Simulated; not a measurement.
# Fe: which magnetic order is lowest

A self-consistent run ends on one state, which hangs on the start. Several orders of Fe are therefore started and their energies compared.

Method: LDA; plane-wave spin-polarised DFT, collinear, default PAW files, self-consistent single point.

The database entry behind the starting cell differs from later determinations by our own check (an axis about 0.7 % long against later determinations), so it need not match the best structure at ambient conditions.

## Step 1: The starting structure

It takes space group Im-3m (No. 229, cubic). The conventional cell has a = 2.886 Å, b = 2.886 Å, c = 2.886 Å, α = 90.00°, β = 90.00°, γ = 90.00°. Nearest to Fe lie 8 Fe at 2.50 Å.

Coordinates:

```cif
data_structure
_symmetry_space_group_name_H-M 'Im-3m'
_symmetry_Int_Tables_number 229
_cell_length_a 2.8860
_cell_length_b 2.8860
_cell_length_c 2.8860
_cell_angle_alpha 90.000
_cell_angle_beta 90.000
_cell_angle_gamma 90.000
_cell_volume 24.04
loop_
_atom_site_label
_atom_site_type_symbol
_atom_site_symmetry_multiplicity
_atom_site_Wyckoff_symbol
_atom_site_fract_x
_atom_site_fract_y
_atom_site_fract_z
_atom_site_occupancy
Fe1 Fe 2 a 0.00000 0.00000 0.00000 1
```

## Step 2: Start 1: ferro +

The density is converged from the given moments; the state reached depends on that start.

All moments start parallel, the simplest order.

Input file input.yaml:

```yaml
crystal:
  lattice:
    - [-1.443, 1.443, 1.443]
    - [1.443, -1.443, 1.443]
    - [1.443, 1.443, -1.443]
  atoms:
    - { symbol: Fe, position: [0.0, 0.0, 0.0], spin: 2.8 }
magnetization:
  spin_polarized: true
kpoints:
  mp_grid: { grid: [16, 16, 16] }
hamiltonian:
  xc: lda
scf:
  occupations: { method: fermi_dirac, width: 0.1 }
  lower_state_search: "off"
checkpoint:
  write: ground.run
  compress: false
  write_wavefunctions: false
  write_every: 100000
```

The run is started by

```console
$ dft run input.yaml --threads 2 --pin off --max-ram 5120MiB --backend cpu --events-out ev --progress --plain --runs-dir out
```

Numbers of over 12 decimals in the logs are rounded to 6 here.

The log of the run:

```text
Engine: dft, aarch64-unknown-linux-gnu
Pseudopotentials: kind: paw
Pseudopotential: Fe, paw, valence charge 16, recommended cutoff 420 eV (normal), Fe.paw
Functional definition: SPW92
  exchange = slater_x
  correlation = pw_c
Crystal: 1 atoms, lattice volume = 12.019 Å³
Basis set: ecut = 420 eV, 225 PW (Γ)
Bands: 14, of which v1, the nominal top of the filled ones, is band 8 counted from 1 (7 counted from 0)
Symmetry: 48 space group operations
Space group: Im-3m (ITA 229), of the structure as read, at distance tolerance 2.3e-5 Å
Magnetic group: BNS 229.140 (UNI 1642), of the structure as read, at distance tolerance 2.3e-5 Å
k-points: 145 of 4096
Non-local potential: Fe, projectors of the file, l = 0: 3, l = 1: 2, l = 2: 3, l = 3: 1
PAW form: soft (Blöchl's): semilocal exchange-correlation on the pseudo side does not see the compensation charge
PAW frozen core: Fe, regenerated for the run's functional, and the local potential with it (the file was generated under x = pbe(κ = 0.804, μ = 0.219515), c = pbe(β = 0.066725))
PAW one-centre angular grid: Fe, 590 points (default); XC on 64 Gauss nodes
Initial density: superposition of atomic densities (chi_scale 0.1, normalization cell)
Starting moments: Σ|m| = 2.8 μB on 1 of 1 site
Initial wavefunctions: pseudopotential atomic-orbital guess
Functional: x = slater, c = lda
iter 1 solved again at ethr=2.42e-3 eV; its pass at ethr=3.10e-3 eV (dr2=3.87e-1 eV) is discarded
SCF iter   1: F=—  HF=-4419.771390 eV  |F-HF|=—  |Δ(HF+E_count)|=         —  Δρ=6.18e-2 (↑6.18e-2 ↓3.47e-2)  dr2=3.87e-1  dr2_m=1.22e-1  M=2.336 μB ∫|m|=2.356 μB  β_m=0.30  ethr=2.42e-3  ⟨swp⟩=1.0  Hψ=25614  notcnv=0
preconditioner: auto → none  [metal: Δε(μ)=0.006 eV  Ē_g=14.300 eV  σ=0.100 eV  W_gap=0.01  n_scr=0 (ndim 8)  ℏωp=30.3 eV  f_vac=0.000  D(μ)=1.02/eV (n_scr^D=12)]
SCF iter   2: F=—  HF=-4419.758906 eV  |F-HF|=—  |Δ(HF+E_count)|=   1.25e-2  Δρ=2.17e-2 (↑1.50e-2 ↓2.17e-2)  dr2=7.72e-3  dr2_m=3.37e-2  M=2.382 μB ∫|m|=2.408 μB  β_m=0.30  ethr=2.42e-3  ⟨swp⟩=2.4  Hψ=6582  notcnv=0
SCF iter   3: F=—  HF=-4419.778119 eV  |F-HF|=—  |Δ(HF+E_count)|=   1.92e-2  Δρ=1.80e-2 (↑1.80e-2 ↓1.61e-2)  dr2=8.74e-3  dr2_m=2.70e-2  M=2.336 μB ∫|m|=2.373 μB  β_m=0.30  ethr=4.82e-5  ⟨swp⟩=2.3  Hψ=9164  notcnv=0  defer=58
SCF iter   4: F=—  HF=-4419.786730 eV  |F-HF|=—  |Δ(HF+E_count)|=   8.61e-3  Δρ=1.22e-2 (↑1.08e-2 ↓1.22e-2)  dr2=1.24e-3  dr2_m=1.43e-2  M=2.324 μB ∫|m|=2.369 μB  β_m=0.30  ethr=4.82e-5  ⟨swp⟩=2.0  Hψ=6565  notcnv=0  defer=58
SCF iter   5: F=—  HF=-4419.796644 eV  |F-HF|=—  |Δ(HF+E_count)|=   9.91e-3  Δρ=9.39e-3 (↑9.03e-3 ↓9.39e-3)  dr2=5.91e-5  dr2_m=9.33e-3  M=2.307 μB ∫|m|=2.358 μB  β_m=0.30  ethr=7.75e-6  ⟨swp⟩=1.3  Hψ=4115  notcnv=0  defer=58
SCF iter   6: F=—  HF=-4419.802201 eV  |F-HF|=—  |Δ(HF+E_count)|=   5.56e-3  Δρ=7.44e-3 (↑7.08e-3 ↓7.44e-3)  dr2=3.15e-5  dr2_m=5.79e-3  M=2.295 μB ∫|m|=2.351 μB  β_m=0.30  ethr=3.70e-7  ⟨swp⟩=2.0  Hψ=6331  notcnv=0  defer=58
SCF iter   7: F=—  HF=-4419.805286 eV  |F-HF|=—  |Δ(HF+E_count)|=   3.09e-3  Δρ=5.80e-3 (↑5.77e-3 ↓5.80e-3)  dr2=7.76e-7  dr2_m=3.69e-3  M=2.285 μB ∫|m|=2.345 μB  β_m=0.30  ethr=1.97e-7  ⟨swp⟩=2.0  Hψ=6261  notcnv=0  defer=58
Mixer restart at iter 7: flushing history
spin-set hold released at iteration 7 (site moments contracting): the magnetisation degrees of freedom join the quasi-Newton model from the next iteration; the mixer history was flushed
SCF iter   8: F=—  HF=-4419.807025 eV  |F-HF|=—  |Δ(HF+E_count)|=   1.74e-3  Δρ=4.67e-3 (↑4.67e-3 ↓4.61e-3)  dr2=4.29e-6  dr2_m=2.37e-3  M=2.278 μB ∫|m|=2.340 μB  β_m=0.64  ethr=6.25e-10  ⟨swp⟩=3.5  Hψ=10152  notcnv=0
SCF iter   9: F=—  HF=-4419.809370 eV  |F-HF|=—  |Δ(HF+E_count)|=   2.34e-3  Δρ=1.20e-3 (↑2.38e-4 ↓1.20e-3)  dr2=1.08e-4  dr2_m=4.38e-5  M=2.253 μB ∫|m|=2.324 μB  β_m=0.75  ethr=4.85e-9  ⟨swp⟩=3.5  Hψ=8748  notcnv=0  defer=47
SCF iter  10: F=—  HF=-4419.809477 eV  |F-HF|=—  |Δ(HF+E_count)|=   1.07e-4  Δρ=2.15e-3 (↑2.15e-3 ↓4.54e-4)  dr2=4.81e-4  dr2_m=9.30e-5  M=2.247 μB ∫|m|=2.318 μB  β_m=0.60  ethr=4.85e-9  ⟨swp⟩=3.0  Hψ=8759  notcnv=0  defer=47  recentre
SCF iter  11: F=—  HF=-4419.809374 eV  |F-HF|=—  |Δ(HF+E_count)|=   1.03e-4  Δρ=1.52e-4 (↑1.37e-4 ↓1.52e-4)  dr2=3.28e-8  dr2_m=2.27e-6  M=2.247 μB ∫|m|=2.317 μB  β_m=0.80  ethr=4.85e-9  ⟨swp⟩=3.0  Hψ=8781  notcnv=0  defer=47
SCF iter  12: F=—  HF=-4419.809376 eV  |F-HF|=—  |Δ(HF+E_count)|=   2.16e-6  Δρ=4.33e-5 (↑4.29e-5 ↓4.33e-5)  dr2=9.48e-9  dr2_m=1.98e-7  M=2.247 μB ∫|m|=2.317 μB  β_m=0.90  ethr=2.05e-10  ⟨swp⟩=3.0  Hψ=8588  notcnv=0
SCF iter  13: F=-4419.809376 eV  HF=-4419.809376 eV  |F-HF|=8.60e-10  |Δ(HF+E_count)|=   2.81e-7  Δρ=2.81e-6 (↑1.75e-6 ↓2.81e-6)  dr2=9.43e-10  dr2_m=2.49e-10  M=2.247 μB ∫|m|=2.317 μB  ethr=5.93e-11  ⟨swp⟩=3.0  Hψ=8483  notcnv=0
SCF 1 converged in 13 iterations: F = -4419.809376 eV  dr2 = 9.43e-10
  greatest PAW one-centre occupation: 1.003 electrons in one spin orbital (limit 2), on the Fe atom at site 0 (counted from 0), in its partial waves of l = 1
SCF converged after 13 iterations
Magnetization: 2.2467 μB (9.1233 up, 6.8767 down)
Absolute magnetization: 2.3169 μB (∫|ρ↑−ρ↓|, with the PAW one-centre terms)
Spin contamination: 0.0277 ħ² per cell (⟨S²⟩ above its minimum at these occupations)
Per-site moments (μB) at R_I (Å): [(2.266028, 1.030982)]
Free energy (F): -4419.809376 eV
Harris-Foulkes:  -4419.809376 eV  (|F-HF|=8.60e-10)
Internal energy: -4419.774817 eV  (E = F + TS)
E sigma→0 (E₀):  -4419.792097 eV
Entropy (-TS):   -0.034559 eV (-34.559 meV/atom)
Fermi energy:    16.914790 eV
--- Per-component energies (eV) ---
  E_band       = -232.294796
  E_kinetic    = 349.277074
  E_local      = -2137.135633  (includes V_loc(G=0)·N_el)
  E_nonlocal   = 223.126728
  E_hartree    = 890.969384
  E_xc         = -116.434128
  E_vxc        = -150.677438  (∫ρ·V_xc dr)
  E_paw        = -1305.770676  (= ΣΔE_a)
  E_vpaw       = -298.827021  (= ΣTr[D̂ρ^β])
  E_aug_tail   = 0.000860  (compensation charges beyond the density's cutoff)
  E_ewald      = -2324.209962
  E_core_change = 0.401536  (= ΣΔE_core)
  E_smearing   = -0.034559  (= −TS)
  E_closure    = 0.000000  (closes the sum)
  Σ components = -4419.809376   (vs F -4419.809376, Δ=0.00e0)
```

Elapsed: 2.3 s, on 2 threads of Arm Neoverse V2, shared host; peak memory 0.27 GiB; 3.8 s of CPU time.

Site moment by atom:

| atom | site moment (μB) |
| --- | --- |
| Fe1 | 2.27 |

The run ends ferromagnetic, with moments up to 2.27 μB.

## Step 3: Order 2, typed as antiferro q=(1/2,1/2,1/2) +−

Wavevectors q are in fractions of the reciprocal vectors of the first cell as typed.

Opposed moments come next; the k mesh has the same density, so that energies compare.

The cell is doubled to 2 atoms to hold this order.

input.yaml, the sections that differ from step 2:

```yaml
crystal:
  lattice:
    - [-2.886, 2.886, 2.886]
    - [0.0, 0.0, 2.886]
    - [0.0, 2.886, 0.0]
  atoms:
    - { symbol: Fe, position: [0.0, 0.0, 0.0], spin: 2.8 }
    - { symbol: Fe, position: [0.5, 0.0, 0.0], spin: -2.8 }
kpoints:
  mp_grid: { grid: [8, 16, 16] }
# magnetization, hamiltonian, scf, checkpoint: as in step 2
```

The log of the run:

```text
[...]
Crystal: 2 atoms, lattice volume = 24.037 Å³
Basis set: ecut = 420 eV, 461 PW (Γ)
Bands: 23, of which v1, the nominal top of the filled ones, is band 16 counted from 1 (15 counted from 0)
[... 1 set-up line left out ...]
[...]
k-points: 85 of 2048
[...]
Starting moments: Σ|m| = 5.6 μB on 2 of 2 sites
Starting magnetic order: antiferromagnet; a translation exchanges its spin sublattices: spin-degenerate at every k-point
[...]
SCF iter  19: F=-8838.856133 eV  HF=-8838.856133 eV  |F-HF|=3.86e-10  |Δ(HF+E_count)|=   4.77e-8  Δρ=3.42e-6 (↑3.42e-6 ↓3.42e-6)  dr2=9.84e-10  dr2_m=2.19e-9  M=0.000 μB ∫|m|=3.222 μB  ethr=2.39e-10  ⟨swp⟩=1.0  Hψ=5598  notcnv=0
SCF 1 converged in 19 iterations: F = -8838.856133 eV  dr2 = 9.84e-10
[...]
SCF converged after 19 iterations
Magnetization: 0.0000 μB (16.0000 up, 16.0000 down)
Absolute magnetization: 3.2222 μB (∫|ρ↑−ρ↓|, with the PAW one-centre terms)
[...]
Per-site moments (μB) at R_I (Å): [(1.556045, 1.030982), (-1.556045, 1.030982)]
Free energy (F): -8838.856133 eV
[...]
Internal energy: -8838.657627 eV  (E = F + TS)
E sigma→0 (E₀):  -8838.756880 eV
Entropy (-TS):   -0.198505 eV (-99.253 meV/atom)
Fermi energy:    17.126049 eV
[...]
```

Elapsed: 2.4 s, on 2 threads; peak memory 0.32 GiB.

Site moment by atom:

| atom | site moment (μB) |
| --- | --- |
| Fe1 | 1.56 |
| Fe2 | -1.56 |

The run ends antiferromagnetic, with moments up to 1.56 μB, 381 meV an atom above the first run in free energy.

## Step 4: Start 3: antiferro q=(0,0,1/2) +−

The density is converged from the given moments; the state reached depends on that start.

This order needs a doubled cell of 2 atoms.

This run holds the same structure in another cell (a 4.999 → 2.499 Å, b 2.886 → 2.499 Å, c 2.886 → 4.999 Å, α 90.0 → 109.5°, β 54.7 → 109.5°, γ 54.7 → 109.5°).

input.yaml, the sections that differ from step 3:

```yaml
crystal:
  lattice:
    - [-1.443, 1.443, 1.443]
    - [1.443, -1.443, 1.443]
    - [2.886, 2.886, -2.886]
  atoms:
    - { symbol: Fe, position: [0.0, 0.0, 0.0], spin: 2.8 }
    - { symbol: Fe, position: [0.0, 0.0, 0.5], spin: -2.8 }
kpoints:
  mp_grid: { grid: [16, 16, 8] }
# magnetization, hamiltonian, scf, checkpoint: as in step 3
```

The log of the run:

```text
[...]
Crystal: 2 atoms, lattice volume = 24.037 Å³
Basis set: ecut = 420 eV, 459 PW (Γ)
Bands: 23, of which v1, the nominal top of the filled ones, is band 16 counted from 1 (15 counted from 0)
Symmetry: 8 space group operations
[...]
k-points: 333 of 2048
[...]
Starting moments: Σ|m| = 5.6 μB on 2 of 2 sites
[...]
SCF converged after 17 iterations
Magnetization: 0.0000 μB (16.0000 up, 16.0000 down)
Absolute magnetization: 4.1108 μB (∫|ρ↑−ρ↓|, with the PAW one-centre terms)
[...]
Per-site moments (μB) at R_I (Å): [(1.993769, 1.030982), (-1.993769, 1.030982)]
Free energy (F): -8839.225950 eV
[...]
Internal energy: -8839.110203 eV  (E = F + TS)
E sigma→0 (E₀):  -8839.168077 eV
Entropy (-TS):   -0.115748 eV (-57.874 meV/atom)
Fermi energy:    17.175210 eV
[...]
```

Wall time 6.9 s (2 threads); peak memory 0.46 GiB; 13 s of CPU time.

Site moment by atom:

| atom | site moment (μB) |
| --- | --- |
| Fe1 | 1.99 |
| Fe2 | -1.99 |

The run ends antiferromagnetic, with moments up to 1.99 μB, 196 meV an atom above the first run in free energy.

## Step 5: Ranking

Lowest of the starts tried; no proof of the ground state. Ranking, by row:

| typed order | final state | order kept | energy over the lowest (meV an atom) | energy (meV a magnetic atom) | largest moment (μB) | net moment (μB a cell) | atoms |
| --- | --- | --- | --- | --- | --- | --- | --- |
| ferro + | ferromagnetic | yes | 0 | 0 | 2.266 | 2.247 | 1 |
| antiferro q=(0,0,1/2) +- | antiferromagnetic | yes | 196.4 | 196.4 | 1.994 | 0 | 2 |
| antiferro q=(1/2,1/2,1/2) +- | antiferromagnetic | yes | 381.3 | 381.3 | 1.556 | 0 | 2 |

## Step 6: Do the couplings give these energies?

Couplings from a run on the lowest state (constrained moments), for some of the shells:

| pair | distance (Å) | mean J (meV) | range within the shell (meV) |
| --- | --- | --- | --- |
| Fe–Fe | 2.50 | 12.4 | 0 |
| Fe–Fe | 2.89 | 10.0 | 0 |
| Fe–Fe | 4.08 | -0.260 | 0 |
| Fe–Fe | 4.79 | -1.80 | 0 |
| Fe–Fe | 5.00 | 0.153 | 0 |
| Fe–Fe | 5.77 | 0.157 | 0 |
| Fe–Fe | 6.29 | -0.0798 | 0 |
| Fe–Fe | 6.45 | 0.143 | 0 |
| Fe–Fe | 7.50 | 0.624 | 1.5 |

With E = −Σ J e·e over ordered pairs, summed pair by pair out to 10.31 Å, the orders cost (meV a magnetic atom):

| typed order | self-consistent | from the couplings |
| --- | --- | --- |
| ferro + | 0.0 | 0.0 |
| antiferro q=(0,0,1/2) +- | 196.4 | 150.3 |
| antiferro q=(1/2,1/2,1/2) +- | 381.3 | 158.5 |

## Step 7: What came out

| Item | Value |
| --- | --- |
| lowest state found | ferromagnetic (typed ferro +) |
| largest site moment in that state | 2.27 μB |
| net moment a cell in that state | 2.25 μB |
| next state | antiferromagnetic, 196 meV a magnetic atom higher |

Of the runs that finished, the ferromagnetic state from the start «ferro +» lies lowest, with moments up to 2.27 μB, 196 meV a magnetic atom below the next, an antiferromagnetic state. The couplings rank the orders as the self-consistent runs do; the largest miss is 223 meV, on an order at 381 meV.

To bear in mind: Only free energies at a smearing of 0.1 eV are compared; with states at the Fermi level the differences shift at zero width. Only the starts of this study were tried, which is no proof of the ground state: further patterns and wavevectors are not in the ranking. The cell is a database entry; whether it is the phase that this substance takes at low temperature was not checked, so the results belong to this structure alone. The program's own search for lower states was off in the run that this rests on.

[Logs and program files are shortened in this print: banners, set-up blocks, solver, clock and traceback lines can be left out without a mark of their own.]

[Logs are printed without paths, hosts, clocks, repeated set-up lines and the standing remarks that a program may print on its own settings, such as how far it seeks lower states.]

[Hosts, paths, dates, database ids (printed as entryN), source tags and the programs' standing remarks are cut or masked in the printed files.]

[Where a cell is said to come from a database of computed structures, the database is the Materials Project.]
